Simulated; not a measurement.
# V_Li (site 1) (−1) in a 72-atom cell of Li3As (P6_3/mmc)

Aim: the structure, spin and electronic states of V_Li (site 1) in Li3As (P6_3/mmc) with charge −1. The model is a cell of 72 host atoms with 1 Li taken out.

Calculated with an electronic-structure code; plane-wave PAW DFT, PBEsol; relaxation and single points of a defect supercell at fixed charge in a uniform background.

## (1) The structure

The cell holds 71 atoms: 53 Li and 18 As. Cell: a = 12.987 Å, b = 12.987 Å, c = 7.729 Å, α = 90.0°, β = 90.0°, γ = 120.0°. It derives from Li3As (space group P6_3/mmc). Nearest the centre at fractional (0.556, 0.444, 0.415): Li36 at 2.56 Å, As39 at 2.59 Å, Li56 at 2.81 Å, As31 at 2.81 Å, As62 at 2.81 Å, Li64 at 2.81 Å, Li33 at 2.81 Å, As38 at 2.81 Å. The cell carries charge −1.

Coordinates:

```xyz
71
Lattice="12.9871 0.0000 0.0000 -6.4935 11.2472 0.0000 0.0000 0.0000 7.7292" Properties=species:S:1:pos:R:3 pbc="T T T"
Li    0.0000    0.0000    1.9323
Li    0.0000    0.0000    5.7969
Li    0.0000    2.4994    4.5188
Li    2.1645    1.2497    0.6542
Li    2.1645    1.2497    3.2104
Li    0.0000    2.4994    7.0750
As    0.0000    2.4994    1.9323
As    2.1645    1.2497    5.7969
Li   -2.1645    3.7491    1.9323
Li   -2.1645    3.7491    5.7969
Li   -2.1645    6.2484    4.5188
Li    0.0000    4.9987    0.6542
Li    0.0000    4.9987    3.2104
Li   -2.1645    6.2484    7.0750
As   -2.1645    6.2484    1.9323
As    0.0000    4.9987    5.7969
Li   -4.3290    7.4981    1.9323
Li   -4.3290    7.4981    5.7969
Li   -4.3290    9.9975    4.5188
Li   -2.1645    8.7478    0.6542
Li   -2.1645    8.7478    3.2104
Li   -4.3290    9.9975    7.0750
As   -4.3290    9.9975    1.9323
As   -2.1645    8.7478    5.7969
Li    4.3290    0.0000    1.9323
Li    4.3290    0.0000    5.7969
Li    4.3290    2.4994    4.5188
Li    6.4935    1.2497    0.6542
Li    6.4935    1.2497    3.2104
Li    4.3290    2.4994    7.0750
As    4.3290    2.4994    1.9323
As    6.4935    1.2497    5.7969
Li    2.1645    3.7491    1.9323
Li    2.1645    3.7491    5.7969
Li    2.1645    6.2484    4.5188
Li    4.3290    4.9987    0.6542
Li    2.1645    6.2484    7.0750
As    2.1645    6.2484    1.9323
As    4.3290    4.9987    5.7969
Li    0.0000    7.4981    1.9323
Li    0.0000    7.4981    5.7969
Li    0.0000    9.9975    4.5188
Li    2.1645    8.7478    0.6542
Li    2.1645    8.7478    3.2104
Li    0.0000    9.9975    7.0750
As    0.0000    9.9975    1.9323
As    2.1645    8.7478    5.7969
Li    8.6581    0.0000    1.9323
Li    8.6581    0.0000    5.7969
Li    8.6581    2.4994    4.5188
Li   10.8226    1.2497    0.6542
Li   10.8226    1.2497    3.2104
Li    8.6581    2.4994    7.0750
As    8.6581    2.4994    1.9323
As   10.8226    1.2497    5.7969
Li    6.4935    3.7491    1.9323
Li    6.4935    3.7491    5.7969
Li    6.4935    6.2484    4.5188
Li    8.6581    4.9987    0.6542
Li    8.6581    4.9987    3.2104
Li    6.4935    6.2484    7.0750
As    6.4935    6.2484    1.9323
As    8.6581    4.9987    5.7969
Li    4.3290    7.4981    1.9323
Li    4.3290    7.4981    5.7969
Li    4.3290    9.9975    4.5188
Li    6.4935    8.7478    0.6542
Li    6.4935    8.7478    3.2104
Li    4.3290    9.9975    7.0750
As    4.3290    9.9975    1.9323
As    6.4935    8.7478    5.7969
```

Known beforehand: the electronic dielectric constant, (7.53, 7.53, 7.64), and the static one, (12.05, 12.05, 12.20), computed on the host (DFPT, PBEsol).

The cell's shortest repeat is 7.7 Å.

## (2) Geometry, PBEsol

Each atom starts 0.03 Å or so off its site in a random direction: a symmetric start keeps its symmetry, and would miss off-centre moves and Jahn–Teller distortions. Forces are taken at the zone centre alone. The cell holds 1 electron more than the neutral one, with a uniform background that keeps it neutral on the whole.

File qm1.relax/input.yaml:

```yaml
crystal:
  lattice:
    - [4.32903255, -3.0e-08, 0.0]
    - [-2.16451625, 3.74905217, 0.0]
    - [0.0, 0.0, 7.72919094]
  atoms:
    - { symbol: Li, position: [0.0, 0.0, 0.25] }
    - { symbol: Li, position: [0.0, 0.0, 0.75] }
    - { symbol: Li, position: [0.33333333, 0.66666667, 0.58463474] }
    - { symbol: Li, position: [0.66666667, 0.33333333, 0.08463474] }
    - { symbol: Li, position: [0.66666667, 0.33333333, 0.41536526] }
    - { symbol: Li, position: [0.33333333, 0.66666667, 0.91536526] }
    - { symbol: As, position: [0.33333333, 0.66666667, 0.25] }
    - { symbol: As, position: [0.66666667, 0.33333333, 0.75] }
  supercell: [3, 3, 1]
  defects: [{ vacancy: 36 }]
total_charge: -1
basis:
  ecutwfc: 420
  xc_grid: 2
hamiltonian:
  xc: pbesol
kpoints:
  mp_grid: { grid: [1, 1, 1] }
scf:
  occupations: { method: fixed }
  max_iter: 100
output:
  forces: true
  charged_corrections: { epsilon: [7.53, 7.53, 7.64], static_epsilon: [12.05, 12.05, 12.2] }
relax:
  f_tol: 0.02
  max_steps: 80
  random_displacement: { amplitude: 0.03, seed: 4367 }
checkpoint:
  write: "../qm1.relax.run"
  compress: false
  write_wavefunctions: true
  write_every: 100000
```

Command:

```sh
dft run input.yaml --threads 4 --pin off --max-ram 6594MiB --backend cpu --events-out ev --progress --plain --runs-dir out
```

Numbers of over 12 decimals in the logs are rounded to 6 here.

What it wrote:

```text
[... repeated set-up lines and file paths are left out, and long positions are rounded to six places ...]
Engine: dft, aarch64-unknown-linux-gnu
Pseudopotentials: kind: paw
Pseudopotential: Li, paw, valence charge 3, recommended cutoff 420 eV (normal), Li.paw
Pseudopotential: As, paw, valence charge 15, recommended cutoff 420 eV (normal), As.paw
Functional definition: PBEsol
  exchange = pbesol_x
  correlation = pbesol_c
Crystal: 71 atoms, lattice volume = 1128.987 Å³
Basis set: ecut = 420 eV, 22093 PW (Γ), exchange–correlation on 180×180×108 points (8 copies of the dense FFT grid, shifted against one another)
Bands: 286, of which v1, the nominal top of the filled ones, is band 215 counted from 1 (214 counted from 0)
Symmetry: 1 space group operations
k-points: 1
Non-local potential: Li, projectors of the file, l = 0: 3, l = 1: 2, l = 2: 1
Non-local potential: As, projectors of the file, l = 0: 2, l = 1: 2, l = 2: 3, l = 3: 1
PAW form: soft (Blöchl's): semilocal exchange-correlation on the pseudo side does not see the compensation charge
PAW frozen core: As, regenerated for the run's functional, and the local potential with it (the file was generated under x = pbe(κ = 0.804, μ = 0.219515), c = pbe(β = 0.066725))
PAW one-centre angular grid: Li, 110 points (default); XC on 64 Gauss nodes
PAW one-centre angular grid: As, 590 points (default); XC on 64 Gauss nodes
Initial density: superposition of atomic densities (neutral atoms scaled as one to the charged cell's electrons: chi_scale 0, normalization atom), corrected by the library's trained network
Initial wavefunctions: pseudopotential atomic-orbital guess
Functional: x = pbesol(κ = 0.804, μ = 0.123457), c = pbesol(β = 0.046)
SCF iter   1: F=—  HF=-97434.420146 eV  |F-HF|=—  |Δ(HF+E_count)|=         —  Δρ=5.05e-3  dr2=2.58e-1  ethr=1.77e-3  ⟨swp⟩=5.0  Hψ=792  notcnv=0  defer=69
preconditioner: auto → Resta (q_TF=auto, 2.323 Å⁻¹)  ε∞=3.1  [insulator: Δε(μ)=0.400 eV  Ē_g=9.051 eV  n_scr=232 (ndim 8)  ℏωp=13.3 eV  f_vac=0.003  ε∞_Penn≈3.1]
SCF iter   2: F=—  HF=-97434.287122 eV  |F-HF|=—  |Δ(HF+E_count)|=   1.33e-1  Δρ=2.50e-3  dr2=5.01e-2  ethr=6.00e-5  ⟨swp⟩=3.0  Hψ=457  notcnv=0  defer=69
SCF iter   3: F=—  HF=-97434.258549 eV  |F-HF|=—  |Δ(HF+E_count)|=   2.86e-2  Δρ=7.20e-4  dr2=6.35e-3  ethr=1.17e-5  ⟨swp⟩=2.0  Hψ=429  notcnv=0  defer=69
SCF iter   4: F=—  HF=-97434.256311 eV  |F-HF|=—  |Δ(HF+E_count)|=   2.24e-3  Δρ=1.40e-4  dr2=3.38e-4  ethr=1.48e-6  ⟨swp⟩=2.0  Hψ=388  notcnv=0  defer=69
SCF iter   5: F=—  HF=-97434.256280 eV  |F-HF|=—  |Δ(HF+E_count)|=   3.04e-5  Δρ=3.47e-5  dr2=2.42e-5  ethr=7.85e-8  ⟨swp⟩=2.0  Hψ=386  notcnv=0  defer=69
SCF iter   6: F=-97434.256269 eV  HF=-97434.256270 eV  |F-HF|=8.10e-7  |Δ(HF+E_count)|=   1.02e-5  Δρ=1.73e-5  dr2=3.83e-6  ethr=2.33e-9  ⟨swp⟩=5.0  Hψ=806  notcnv=0
SCF 1 converged in 6 iterations: F = -97434.256269 eV  dr2 = 3.83e-6
  greatest PAW one-centre occupation: 1.000 electrons in one spin orbital (limit 2), on the Li atom at site 9 (counted from 0), in its partial waves of l = 0
relax step   1: F+E_penalty+E_count = -97434.25626913 eV  Δ(F+E_penalty+E_count) = +0.000e0 eV  max|allowed force component| = 6.368e-1 eV/Å  Δτ_max = 0.0000 Å  (6 SCF iters, dr2 threshold 1.00e-5 eV, accepted)
[... the SCF cycles and remarks between the steps are left out from here to the last step ...]
relax step   2: F+E_penalty+E_count = -97434.80943557 eV  Δ(F+E_penalty+E_count) = -5.532e-1 eV  max|allowed force component| = 2.076e-1 eV/Å  Δτ_max = 0.1949 Å  (5 SCF iters, dr2 threshold 2.53e-5 eV, accepted)
relax step   3: F+E_penalty+E_count = -97434.93941839 eV  Δ(F+E_penalty+E_count) = -1.300e-1 eV  max|allowed force component| = 1.685e-1 eV/Å  Δτ_max = 0.2000 Å  (6 SCF iters, dr2 threshold 2.69e-6 eV, accepted)
relax step   4: F+E_penalty+E_count = -97434.96331449 eV  Δ(F+E_penalty+E_count) = -2.390e-2 eV  max|allowed force component| = 1.084e-1 eV/Å  Δτ_max = 0.2000 Å  (6 SCF iters, dr2 threshold 3.02e-6 eV, accepted)
relax step   5: F+E_penalty+E_count = -97434.97184642 eV  Δ(F+E_penalty+E_count) = -8.532e-3 eV  max|allowed force component| = 6.680e-2 eV/Å  Δτ_max = 0.0881 Å  (5 SCF iters, dr2 threshold 4.86e-6 eV, accepted)
relax step   6: F+E_penalty+E_count = -97434.97818049 eV  Δ(F+E_penalty+E_count) = -6.334e-3 eV  max|allowed force component| = 2.367e-2 eV/Å  Δτ_max = 0.0345 Å  (5 SCF iters, dr2 threshold 1.69e-6 eV, accepted)
SCF iter   1: F=—  HF=-97434.978636 eV  |F-HF|=—  |Δ(HF+E_count)|=         —  Δρ=3.43e-4  dr2=1.09e-3  ethr=1.61e-6  ⟨swp⟩=5.0  Hψ=430  notcnv=0  defer=69
SCF iter   2: F=—  HF=-97434.978508 eV  |F-HF|=—  |Δ(HF+E_count)|=   1.28e-4  Δρ=1.81e-4  dr2=2.79e-4  ethr=2.53e-7  ⟨swp⟩=1.0  Hψ=294  notcnv=0  defer=69
SCF iter   3: F=—  HF=-97434.978456 eV  |F-HF|=—  |Δ(HF+E_count)|=   5.25e-5  Δρ=1.71e-5  dr2=7.41e-6  ethr=6.49e-8  ⟨swp⟩=2.0  Hψ=281  notcnv=0  defer=67
SCF iter   4: F=—  HF=-97434.978629 eV  |F-HF|=—  |Δ(HF+E_count)|=   1.74e-4  Δρ=6.32e-6  dr2=6.09e-7  ethr=1.72e-9  ⟨swp⟩=2.0  Hψ=434  notcnv=0  defer=67
SCF iter   5: F=-97434.978629 eV  HF=-97434.978629 eV  |F-HF|=3.27e-8  |Δ(HF+E_count)|=   1.91e-8  Δρ=2.36e-6  dr2=7.86e-8  ethr=2.33e-11  ⟨swp⟩=4.0  Hψ=882  notcnv=0
SCF 7 converged in 5 iterations: F = -97434.978629 eV  dr2 = 7.86e-8
relax step   7: F+E_penalty+E_count = -97434.97862924 eV  Δ(F+E_penalty+E_count) = -4.488e-4 eV  max|allowed force component| = 1.938e-3 eV/Å  Δτ_max = 0.0096 Å  (5 SCF iters, accepted)
NSCF: frozen V_eff on 1 k-points
the band table was solved once a step of the walk had ended and its energy, with any forces and stress, was formed, with the checks that follow a solve (1222 applications of the Hamiltonian). They found nothing against the state; [...]
SCF converged after 5 iterations
Free energy (F): -97434.978629 eV
Harris-Foulkes:  -97434.978629 eV  (|F-HF|=3.27e-8)
Internal energy: -97434.978629 eV  (E = F + TS)
E sigma→0 (E₀):  -97434.978629 eV
Fermi energy:    4.429780 eV
--- Per-component energies (eV) ---
  E_band       = -9515.838419
  E_kinetic    = 3071.928801
  E_local      = -45020.084365  (includes V_loc(G=0)·N_el)
  E_nonlocal   = -13777.094264
  E_hartree    = 22443.069521
  E_xc         = -2005.484563
  E_vxc        = -2192.816668  (∫ρ·V_xc dr)
  E_paw        = -33327.532061  (= ΣΔE_a)
  E_vpaw       = 3516.099825  (= ΣTr[D̂ρ^β])
  E_aug_tail   = 0.000994  (compensation charges beyond the density's cutoff)
  E_ewald      = -28837.178408
  E_core_change = 17.395716  (= ΣΔE_core)
  E_smearing   = -0.000000  (= −TS)
  E_closure    = -0.000000  (closes the sum)
  E_deformation_potential = -13.078506  (in the stress; not in F)
  Σ components = -97434.978629   (vs F -97434.978629, Δ=0.00e0)
--- Forces (eV/Å), atoms counted from 1 ---
  atom   1  Li     0.00018520     0.00005476     0.00078951
  atom   2  Li    -0.00068482     0.00045434     0.00044822
  [... 24 atoms left out ...]
  atom  27  Li    -0.00023350    -0.00058749     0.00060786
  [... 3 atoms left out ...]
  atom  31  As     0.00018389    -0.00011754    -0.00052156
  [... 1 atom left out ...]
  atom  33  Li    -0.00025997    -0.00010112    -0.00015058
  [... 2 atoms left out ...]
  atom  36  Li    -0.00042505    -0.00019246     0.00028849
  [... 1 atom left out ...]
  atom  38  As     0.00008104     0.00023272    -0.00030003
  atom  39  As     0.00026191    -0.00002645     0.00193757
  [... 16 atoms left out ...]
  atom  56  Li     0.00024955     0.00003875     0.00017388
  [... 1 atom left out ...]
  atom  58  Li     0.00040703     0.00032589     0.00025921
  [... 3 atoms left out ...]
  atom  62  As     0.00024987     0.00000032    -0.00001069
  [... 1 atom left out ...]
  atom  64  Li     0.00003704     0.00013683     0.00009984
  [... 7 atoms left out ...]
  max |Σ_I F_I| component: 3.55e-5 eV/Å
--- Charged-cell corrections in eV (Makov–Payne, q = -1.000 e, ε = [12.050, 12.050, 12.200]) ---
  F (periodic)     = -97434.978629  (uncorrected; the corrections below are reported, never added to it)
  E_corr1          = +0.152091  (monopole, q²α_M/2ε̄L, of the cell on which ε is isotropic)
  F Makov-Payne    = -97434.826539  (F + E_corr1; no measured alignment; for a localised charge, not one spread in a band: unchecked)
  no potential alignment in this run, which stands beside a crystal: run the host's input off dft write-host-input, and read the two finished runs by dft place-levels (neither reads a slab, a wire or a sheet, whose cell leaves a vacuum)
--- Band table (eV) ---
  k-point 0: bands = ["-40.9605", "-40.9307", "-40.9285", "-40.9280", [... 278 left out ...] "11.0385", "11.0386", "11.0772", "11.0871"]
--- Relaxed structure (7 steps of the walk, 7 accepted, 0 SCFs on fresh bases) ---
  F+E_penalty+E_count = -97434.97862924 eV   max|allowed force component| = 1.938e-3 eV/Å
  atoms:
    - { symbol: Li, position: [0.000231, -0.000317, 0.253880] }
    - { symbol: Li, position: [-0.001182, 0.000960, 0.748015] }
    [... 24 atoms left out ...]
    - { symbol: Li, position: [0.460239, 0.252766, 0.569089] }
    [... 3 atoms left out ...]
    - { symbol: As, position: [0.439454, 0.212283, 0.241341] }
    [... 1 atom left out ...]
    - { symbol: Li, position: [0.338877, 0.336111, 0.262587] }
    [... 2 atoms left out ...]
    - { symbol: Li, position: [0.555673, 0.444499, 0.131815] }
    [... 1 atom left out ...]
    - { symbol: As, position: [0.439432, 0.560507, 0.241319] }
    - { symbol: As, position: [0.555450, 0.444405, 0.783432] }
    [... 16 atoms left out ...]
    - { symbol: Li, position: [0.663872, 0.336043, 0.263105] }
    [... 1 atom left out ...]
    - { symbol: Li, position: [0.746535, 0.539808, 0.568937] }
    [... 3 atoms left out ...]
    - { symbol: As, position: [0.787605, 0.560489, 0.241196] }
    [... 1 atom left out ...]
    - { symbol: Li, position: [0.663863, 0.661178, 0.262996] }
    [... 7 atoms left out ...]
```

Run time: 44 s. Hardware: 4 threads of Arm Neoverse V1, shared host; peak memory 1.3 GiB; 2.8 min of CPU time.

Step by step:

| step | energy less that of the first step (eV) | largest force component (eV/Å) |
| --- | --- | --- |
| 1 | 0.0000 | 0.6368 |
| 2 | -0.5532 | 0.2076 |
| 3 | -0.6831 | 0.1685 |
| 4 | -0.7070 | 0.1084 |
| 5 | -0.7156 | 0.0668 |
| 6 | -0.7219 | 0.0237 |
| 7 | -0.7224 | 0.0019 |

The atoms that moved most (Å, from the sites as typed, ahead of the random displacement, the mean shift of all atoms taken out):

```
atom      dx      dy      dz  length
Li58  -0.303  -0.177  -0.118   0.370
Li36   0.002   0.001   0.368   0.368
Li27   0.008   0.344  -0.117   0.363
Li35   0.302  -0.164  -0.117   0.363
As39   0.000   0.000   0.261   0.261
Li57   0.012  -0.007   0.200   0.201
Li65   0.001   0.014   0.198   0.199
Li34  -0.013  -0.007   0.182   0.183
```

The largest force component ends at 0.0019 eV/Å, within the tolerance of 0.02 eV/Å. The energy fell by 0.72 eV, counted from the randomly displaced start.

The atoms nearest to the centre after the run:

```csv
atom,distance (Å)
Li36,2.192
Li58,2.454
Li27,2.462
Li35,2.462
Li56,2.707
Li64,2.707
Li33,2.708
As39,2.845
```

(Part 1 of 2 ends here.)

[Logs are printed without paths, hosts, clocks, repeated set-up lines and the standing remarks that a program may print on its own settings, such as how far it seeks lower states.]

[Hosts, paths, dates, database ids (printed as entryN), source tags and the programs' standing remarks are cut or masked in the printed files.]

[A defect's name tells the site on which it was built; relaxed atoms can leave that site.]

[For some hosts the program warned that the k-mesh of the response run may be too coarse for force constants and the static dielectric constant; such warnings are not shown here.]
